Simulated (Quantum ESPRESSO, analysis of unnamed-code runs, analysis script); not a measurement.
# How much does a low cutoff cost Sc_Al in AlN (P6_3mc)? (Quantum ESPRESSO)

Aim: the levels and formation energies of Sc_Al in AlN (P6_3mc), first at a low plane-wave cutoff, which gives cheap structures, then at a higher one. The model is a cell of 72 host atoms with 1 Al taken out and 1 Sc put in.

Calculated with Quantum ESPRESSO 7.5; two cutoffs on one cell.

**1. The starting structure**

The cell holds 72 atoms: 35 Al, 36 N and 1 Sc. Its edges and angles: a = 9.345 Å, b = 9.345 Å, c = 9.978 Å, α = 90.0°, β = 90.0°, γ = 120.0°. It derives from AlN (space group P6_3mc). Nearest the centre at fractional (0.444, 0.556, 0.500): Sc34 at 0.00 Å, N11 at 1.89 Å, N43 at 1.89 Å, N35 at 1.89 Å, N40 at 1.90 Å, Al9 at 3.08 Å, Al13 at 3.08 Å, Al45 at 3.08 Å.

Structure file:

```xyz
72
Lattice="9.3450 0.0000 0.0000 -4.6725 8.0930 0.0000 0.0000 0.0000 9.9778" Properties=species:S:1:pos:R:3 pbc="T T T"
Al    1.5575    0.8992    2.4901
Al    0.0000    1.7984    4.9845
N     1.5575    0.8992    4.3946
N     0.0000    1.7984    1.9002
Al    1.5575    0.8992    7.4790
Al    0.0000    1.7984    9.9734
N     1.5575    0.8992    9.3835
N     0.0000    1.7984    6.8891
Al    0.0000    3.5969    2.4901
Al   -1.5575    4.4961    4.9845
N     0.0000    3.5969    4.3946
N    -1.5575    4.4961    1.9002
Al    0.0000    3.5969    7.4790
Al   -1.5575    4.4961    9.9734
N     0.0000    3.5969    9.3835
N    -1.5575    4.4961    6.8891
Al   -1.5575    6.2945    2.4901
Al   -3.1150    7.1938    4.9845
N    -1.5575    6.2945    4.3946
N    -3.1150    7.1938    1.9002
Al   -1.5575    6.2945    7.4790
Al   -3.1150    7.1938    9.9734
N    -1.5575    6.2945    9.3835
N    -3.1150    7.1938    6.8891
Al    4.6725    0.8992    2.4901
Al    3.1150    1.7984    4.9845
N     4.6725    0.8992    4.3946
N     3.1150    1.7984    1.9002
Al    4.6725    0.8992    7.4790
Al    3.1150    1.7984    9.9734
N     4.6725    0.8992    9.3835
N     3.1150    1.7984    6.8891
Al    3.1150    3.5969    2.4901
Sc    1.5575    4.4961    4.9845
N     3.1150    3.5969    4.3946
N     1.5575    4.4961    1.9002
Al    3.1150    3.5969    7.4790
Al    1.5575    4.4961    9.9734
N     3.1150    3.5969    9.3835
N     1.5575    4.4961    6.8891
Al    1.5575    6.2945    2.4901
Al    0.0000    7.1938    4.9845
N     1.5575    6.2945    4.3946
N     0.0000    7.1938    1.9002
Al    1.5575    6.2945    7.4790
Al    0.0000    7.1938    9.9734
N     1.5575    6.2945    9.3835
N     0.0000    7.1938    6.8891
Al    7.7875    0.8992    2.4901
Al    6.2300    1.7984    4.9845
N     7.7875    0.8992    4.3946
N     6.2300    1.7984    1.9002
Al    7.7875    0.8992    7.4790
Al    6.2300    1.7984    9.9734
N     7.7875    0.8992    9.3835
N     6.2300    1.7984    6.8891
Al    6.2300    3.5969    2.4901
Al    4.6725    4.4961    4.9845
N     6.2300    3.5969    4.3946
N     4.6725    4.4961    1.9002
Al    6.2300    3.5969    7.4790
Al    4.6725    4.4961    9.9734
N     6.2300    3.5969    9.3835
N     4.6725    4.4961    6.8891
Al    4.6725    6.2945    2.4901
Al    3.1150    7.1938    4.9845
N     4.6725    6.2945    4.3946
N     3.1150    7.1938    1.9002
Al    4.6725    6.2945    7.4790
Al    3.1150    7.1938    9.9734
N     4.6725    6.2945    9.3835
N     3.1150    7.1938    6.8891
```

Screening for the image-charge correction: ε∞ = (4.51, 4.51, 4.73) along x, y and z, ε0 = (8.19, 8.19, 9.69) along x, y and z, from a response run on this crystal (DFPT, PBEsol, ph.x of Quantum ESPRESSO) at that run's own cell.

The cell's shortest repeat is 9.3 Å.

**2. The charge states at 27 Ry**

Each charge needs its own total energy at its own relaxed structure. The first state starts from small random displacements of the atoms near the defect, and the others from the structure of a charge already relaxed. A uniform background keeps charged cells neutral.

Method: Quantum ESPRESSO plane-wave DFT, PBEsol, GBRV 1.5 PBEsol potentials. One state in full; the table below says how the others differ.

File pw.in:

```
&CONTROL
  calculation = 'relax'
  prefix = 'pwscf'
  outdir = './tmp'
  pseudo_dir = './pseudo'
  tprnfor = .true.
  disk_io = 'low'
  nstep = 70
  forc_conv_thr = 0.0019
  etot_conv_thr = 0.0001
/
&SYSTEM
  ibrav = 0
  nat = 72
  ntyp = 3
  ecutwfc = 27
  ecutrho = 216
  nbnd = 153
  occupations = 'fixed'
  nspin = 2
  starting_magnetization(1) = 0.1667
  starting_magnetization(2) = 0.1
  starting_magnetization(3) = 0.0455
  tot_magnetization = 1
  tot_charge = -1
  nosym = .true.
/
&ELECTRONS
  conv_thr = 7d-08
  electron_maxstep = 100
  mixing_beta = 0.3
/
&IONS
  ion_dynamics = 'bfgs'
/
ATOMIC_SPECIES
Al    26.9815 al_pbesol_v1.uspp.F.UPF
N     14.0070 n_pbesol_v1.2.uspp.F.UPF
Sc    44.9559 sc_pbesol_v1.uspp.F.UPF
CELL_PARAMETERS angstrom
   9.3449669904   -0.0000000009    0.0000000000
  -4.6724836455    8.0929788936    0.0000000000
   0.0000000000    0.0000000000    9.9778323648
ATOMIC_POSITIONS crystal
Al     0.2222639296    0.1107344341    0.2498835439
Al     0.1084643849    0.2199582434    0.4998451436
[... 6 atom lines left out ...]
Al     0.2184042695    0.4424305886    0.2472353901
[... 1 atom line left out ...]
N      0.2059356210    0.4363345949    0.4356339988
[... 1 atom line left out ...]
Al     0.2207627789    0.4435429936    0.7533412181
[... 19 atom lines left out ...]
Al     0.5577279105    0.4421296785    0.2468933225
Sc     0.4452983644    0.5550681094    0.4956941035
N      0.5641805018    0.4358889940    0.4354554164
N      0.4447369166    0.5550898386    0.1941403228
Al     0.5564248870    0.4434557896    0.7534522530
[... 2 atom lines left out ...]
N      0.4447454815    0.5551446794    0.7022168704
Al     0.5574644399    0.7814902385    0.2471375831
[... 1 atom line left out ...]
N      0.5638486618    0.7943193472    0.4355342135
[... 1 atom line left out ...]
Al     0.5562763007    0.7790818333    0.7533775721
[... 26 atom lines left out ...]
N      0.7777666335    0.8885804814    0.6909529987
K_POINTS crystal
1
0.25 0.25 0.25 1.0
```

File pp_potential.in:

```
&INPUTPP
  prefix = 'pwscf'
  outdir = './tmp'
  filplot = 'potential.dat'
  plot_num = 11
/
&PLOT
  nfile = 1
  filepp(1) = 'potential.dat'
  iflag = 3
  output_format = 6
  fileout = 'potential.cube'
/
```

Started as:

```sh
OMP_NUM_THREADS=1 mpirun -n 4 pw.x -in pw.in > pw.out
OMP_NUM_THREADS=1 mpirun -n 4 pp.x -in pp_potential.in > pp_potential.out
```

Output:

```text
[shortened: banners, details of potentials and solvers, and blank lines are left out]
     Message from routine setup:
     the system is metallic, specify occupations
     one sub-group per band group will be used
     scalapack distributed-memory algorithm (size of sub-group:  2*  2 procs)
     bravais-lattice index     =            0
     lattice parameter (alat)  =      17.6594  a.u.
     unit-cell volume          =    5092.3587 (a.u.)^3
     number of atoms/cell      =           72
     number of atomic types    =            3
     number of electrons       =       297.00 (up: 149.00, down: 148.00)
     number of Kohn-Sham states=          153
     kinetic-energy cutoff     =      27.0000  Ry
     charge density cutoff     =     216.0000  Ry
     scf convergence threshold =      7.0E-08
     mixing beta               =       0.3000
     number of iterations used =            8  plain     mixing
     energy convergence thresh.=      1.0E-04
[...]
k = 0.2500 0.4330 0.2341 ( 12071 PWs)   bands (ev):
   -38.5772 -17.6483 -17.5792 -17.2918  -7.7913  -7.4936  -7.4242  -7.3076
[...]
highest occupied, lowest unoccupied level (ev):    11.4193   11.9463
!    total energy              =   -1057.10331191 Ry
     estimated scf accuracy    <          1.8E-10 Ry
[...]
total magnetization       =     1.00 Bohr mag/cell
     absolute magnetization    =     1.07 Bohr mag/cell
     convergence has been achieved in   9 iterations
     Forces acting on atoms (cartesian axes, Ry/au):
     atom    1 type  1   force =    -0.00011779   -0.00034267   -0.00016254
[...]
Total force =     0.004543     Total SCF correction =     0.000024
[...]
bfgs converged in  15 scf cycles and  14 bfgs steps
[...]
End of BFGS Geometry Optimization
     Final energy             =   -1057.1033119097 Ry
[...]
ATOMIC_POSITIONS (crystal)
Al               0.2222717496        0.1106923093        0.2504014116
[...]
JOB DONE.
```

Run time: 26 min. Hardware: 4 MPI ranks of Arm Neoverse N1, shared host; peak memory 1.5 GiB; 1.8 h of CPU time.

The runs, on 4 MPI ranks of Arm Neoverse N1, shared host:

| charge | moment held (μB) | k-points | occupations | outcome | force calls | largest force component (eV/Å) | time |
| --- | --- | --- | --- | --- | --- | --- | --- |
| 0 | no spin | one point at (¼, ¼, ¼) | fixed | converged | 10 | 0.026 | 7.8 min |
| −1 | 1 | one point at (¼, ¼, ¼) | fixed | converged | 15 | 0.030 | 26 min |
| +1 | 1 | one point at (¼, ¼, ¼) | fixed | converged | 4 | 0.019 | 6.6 min |

**3. The charge states at 40 Ry**

Each charge needs its own total energy at its own relaxed structure. These runs start from structures relaxed at a lower cutoff in the same cell. A uniform background keeps charged cells neutral.

Method: Quantum ESPRESSO plane-wave DFT, PBEsol, GBRV 1.5 PBEsol potentials. One state in full; the table below says how the others differ.

File pw.in:

```
&CONTROL
  calculation = 'relax'
  prefix = 'pwscf'
  outdir = './tmp'
  pseudo_dir = './pseudo'
  tprnfor = .true.
  disk_io = 'low'
  nstep = 70
  forc_conv_thr = 0.00097
  etot_conv_thr = 0.0001
/
&SYSTEM
  ibrav = 0
  nat = 72
  ntyp = 3
  ecutwfc = 40
  ecutrho = 324
  nbnd = 153
  occupations = 'fixed'
  nspin = 2
  starting_magnetization(1) = 0.1667
  starting_magnetization(2) = 0.1
  starting_magnetization(3) = 0.0455
  tot_magnetization = 1
  tot_charge = -1
  nosym = .true.
/
&ELECTRONS
  conv_thr = 7d-08
  electron_maxstep = 100
  mixing_beta = 0.3
/
&IONS
  ion_dynamics = 'bfgs'
/
ATOMIC_SPECIES
Al    26.9815 al_pbesol_v1.uspp.F.UPF
N     14.0070 n_pbesol_v1.2.uspp.F.UPF
Sc    44.9559 sc_pbesol_v1.uspp.F.UPF
CELL_PARAMETERS angstrom
   9.3449669907   -0.0000000009    0.0000000000
  -4.6724836458    8.0929788935    0.0000000000
   0.0000000000    0.0000000000    9.9778323650
ATOMIC_POSITIONS crystal
Al     0.2222717496    0.1106923093    0.2504014116
Al     0.1078358284    0.2205965495    0.5002918737
[... 6 atom lines left out ...]
Al     0.2184764577    0.4424546793    0.2491103536
[... 1 atom line left out ...]
N      0.2040448981    0.4356447881    0.4361246154
[... 1 atom line left out ...]
Al     0.2209940943    0.4431875516    0.7533397125
[... 20 atom lines left out ...]
Sc     0.4542020549    0.5603578519    0.4949103388
N      0.5624600795    0.4303130271    0.4293183669
N      0.4443923938    0.5552678219    0.1928260608
Al     0.5569842160    0.4453471503    0.7530193849
[... 2 atom lines left out ...]
N      0.4428075075    0.5539802568    0.7076067842
[... 2 atom lines left out ...]
N      0.5630199352    0.7996967300    0.4300063802
[... 1 atom line left out ...]
Al     0.5575436573    0.7773664987    0.7527758319
[... 12 atom lines left out ...]
Al     0.7734063682    0.5589418137    0.5021835281
[... 7 atom lines left out ...]
Al     0.7736221401    0.8811383251    0.5027637955
[... 5 atom lines left out ...]
N      0.7801846291    0.8907539139    0.6947890097
K_POINTS crystal
1
0.25 0.25 0.25 1.0
```

pp_potential.in is that of step 2.

Output:

```text
[shortened: banners, details of potentials and solvers, and blank lines are left out]
[banner, memory and clock lines left out]
     Message from routine setup:
     the system is metallic, specify occupations
     one sub-group per band group will be used
     bravais-lattice index     =            0
     lattice parameter (alat)  =      17.6594  a.u.
     unit-cell volume          =    5092.3587 (a.u.)^3
     number of atoms/cell      =           72
     number of atomic types    =            3
     number of electrons       =       297.00 (up: 149.00, down: 148.00)
     number of Kohn-Sham states=          153
     kinetic-energy cutoff     =      40.0000  Ry
     charge density cutoff     =     324.0000  Ry
     scf convergence threshold =      7.0E-08
     mixing beta               =       0.3000
     number of iterations used =            8  plain     mixing
     energy convergence thresh.=      1.0E-04
     force convergence thresh. =      9.7E-04
[...]
Self-consistent Calculation
[...]
k = 0.2500 0.4330 0.2341 ( 21770 PWs)   bands (ev):
   -38.7915 -17.7801 -17.7550 -17.6427  -7.7707  -7.4708  -7.4020  -7.2872
[...]
k = 0.2500 0.4330 0.2341 ( 21770 PWs)   bands (ev):
   -38.5753 -17.6475 -17.5790 -17.2917  -7.7643  -7.4656  -7.3954  -7.2790
[...]
highest occupied, lowest unoccupied level (ev):    11.4162   11.9424
!    total energy              =   -1057.76494945 Ry
[...]
convergence has been achieved in   7 iterations
     Forces acting on atoms (cartesian axes, Ry/au):
     atom    1 type  1   force =    -0.00002592   -0.00016563   -0.00013341
[...]
Total force =     0.002170     Total SCF correction =     0.000027
[...]
bfgs converged in   3 scf cycles and   2 bfgs steps
[...]
End of BFGS Geometry Optimization
     Final energy             =   -1057.7649494546 Ry
[...]
ATOMIC_POSITIONS (crystal)
Al               0.2222348961        0.1106453737        0.2503792350
[key lines of the parts left out:]
total magnetization       =     1.00 Bohr mag/cell
```

It took 8 min on 4 MPI ranks; peak memory 2.3 GiB; 32 min of CPU time.

The runs, on 4 MPI ranks of Arm Neoverse N1, shared host:

| charge | moment held (μB) | k-points | occupations | outcome | force calls | largest force component (eV/Å) | time |
| --- | --- | --- | --- | --- | --- | --- | --- |
| 0 | no spin | one point at (¼, ¼, ¼) | fixed | converged | 1 | 0.025 | 2.3 min |
| −1 | 1 | one point at (¼, ¼, ¼) | fixed | converged | 3 | 0.018 | 8 min |
| +1 | 1 | one point at (¼, ¼, ¼) | fixed | converged | 1 | 0.019 | 4.5 min |

**4. Corrections**

A charged cell interacts with its periodic copies and the background. The energy of a point charge, screened by the host's static dielectric constant, removes the leading part. The potential at far atoms (Gaussian weight of 0.7 Å), less the host's and less the model's, gives a shift, which enters times the charge. Each cutoff has its own host run, band edges and elemental references.

The cutoff of 27 Ry, by state, in eV:

| charge | moment (μB) | energy over the host, electrons at the valence top | point-charge term | shift at far sites | its spread | correction |
| --- | --- | --- | --- | --- | --- | --- |
| 0 | 0 | -1191.40 | 0.000 | 0.125 | 0.021 | 0.000 |
| −1 | 1 | -1186.77 | 0.261 | 0.167 | 0.070 | 0.094 |
| +1 | 1 | -1191.30 | 0.261 | 0.032 | 0.027 | 0.293 |

The cutoff of 40 Ry, by state, in eV:

| charge | moment (μB) | energy over the host, electrons at the valence top | point-charge term | shift at far sites | its spread | correction |
| --- | --- | --- | --- | --- | --- | --- |
| 0 | 0 | -1191.40 | 0.000 | 0.125 | 0.021 | 0.000 |
| −1 | 1 | -1186.76 | 0.261 | 0.167 | 0.070 | 0.094 |
| +1 | 1 | -1191.30 | 0.261 | 0.033 | 0.027 | 0.294 |

**5. Side by side**

Gap and levels in eV, each from its own valence top; in brackets without the correction:

| cutoff | gap | (+1/0) | (0/−1) |
| --- | --- | --- | --- |
| 27 Ry | 4.038 | -0.388 (-0.095) | 4.719 (4.625) |
| 40 Ry | 4.075 | -0.389 (-0.096) | 4.729 (4.635) |

Formation energies in eV, Fermi level at the valence top, the exchanged atoms taken from or given to their elements:

| charge | 27 Ry | 40 Ry | difference |
| --- | --- | --- | --- |
| +1 | 0.535 | 0.549 | 0.014 |
| 0 | 0.147 | 0.159 | 0.012 |
| −1 | 4.867 | 4.888 | 0.021 |

**6. Outcome**

| Property | Result |
| --- | --- |
| difference in the gap | 0.037 eV |
| largest difference in a level | 0.010 eV |
| largest difference in a formation energy | 0.021 eV |

The corrected levels differ by at most 0.010 eV, at (0/−1), the gaps by 0.037 eV and the formation energies by 0.021 eV. The cutoff of 27 Ry gives no stable level inside the gap between charges −1 and +1 (the lowest state changes at (+1/0) -0.39 and (0/−1) 4.72 eV), in a gap of 4.04 eV. The cutoff of 40 Ry gives no stable level inside the gap between charges −1 and +1 (the lowest state changes at (+1/0) -0.39 and (0/−1) 4.73 eV), in a gap of 4.08 eV. From the first structures the second relaxations gained under 0.001 eV. The remarks that follow take the numbers of the cutoff of 40 Ry. Of the steps between neighbouring charges, (+1/0) (-0.39 eV) and (0/−1) (4.73 eV) lie outside the gap. Where such a step puts a carrier into a host band, it costs more at these k-points than at the band edge (no band-filling term is applied), and its value means little; where the carrier stays bound, the too small gap or a large relaxation puts the step outside. At charge +1 the farther half of the atoms holds 48 % of the site moments, so the unpaired carrier is spread over the cell. At this k-point the host supercell misses the unit cell's energy on a dense mesh by 0.016 eV an atom, so the levels may move on a mesh. At charge +1 the lowest empty level stands within 0.1 eV of the host's valence top or under it, so that hole isn't clearly bound. Under N-rich conditions the lowest formation energy of the charges run is negative for Fermi levels from 0.00 to 4.08 eV. The foreign element is taken from its own standard phase; compounds that it forms with the host's elements would lower its chemical potential, for oxides and fluorides by several eV, and raise these energies as much. Where the chemical potentials rest on the N2 molecule, as in the limit rich in that element, it is taken at 0 K, with no correction of the binding and no zero-point energy. Core time for the states listed: 2.7 h with the cutoff of 27 Ry, the first from displaced ideal sites and the others chained to it, 59 min with the cutoff of 40 Ry from relaxed ones, on shared hosts. Two cutoffs alone don't show that the higher one is converged. Limits: one k-point off the zone centre stands for the whole zone; PBEsol makes the gap too small and tends to spread out bound carriers.

[Logs are printed without paths, hosts, clocks, repeated set-up lines and the standing remarks that a program may print on its own settings, such as how far it seeks lower states.]

[Hosts, paths, dates, database ids (printed as entryN), source tags and the programs' standing remarks are cut or masked in the printed files.]

[Where a table of states has a column of steps, it counts the stored structures, which are thinned; the runs took as many ionic steps or more.]

[For some hosts the program warned that the k-mesh of the response run may be too coarse for force constants and the static dielectric constant; such warnings are not shown here.]
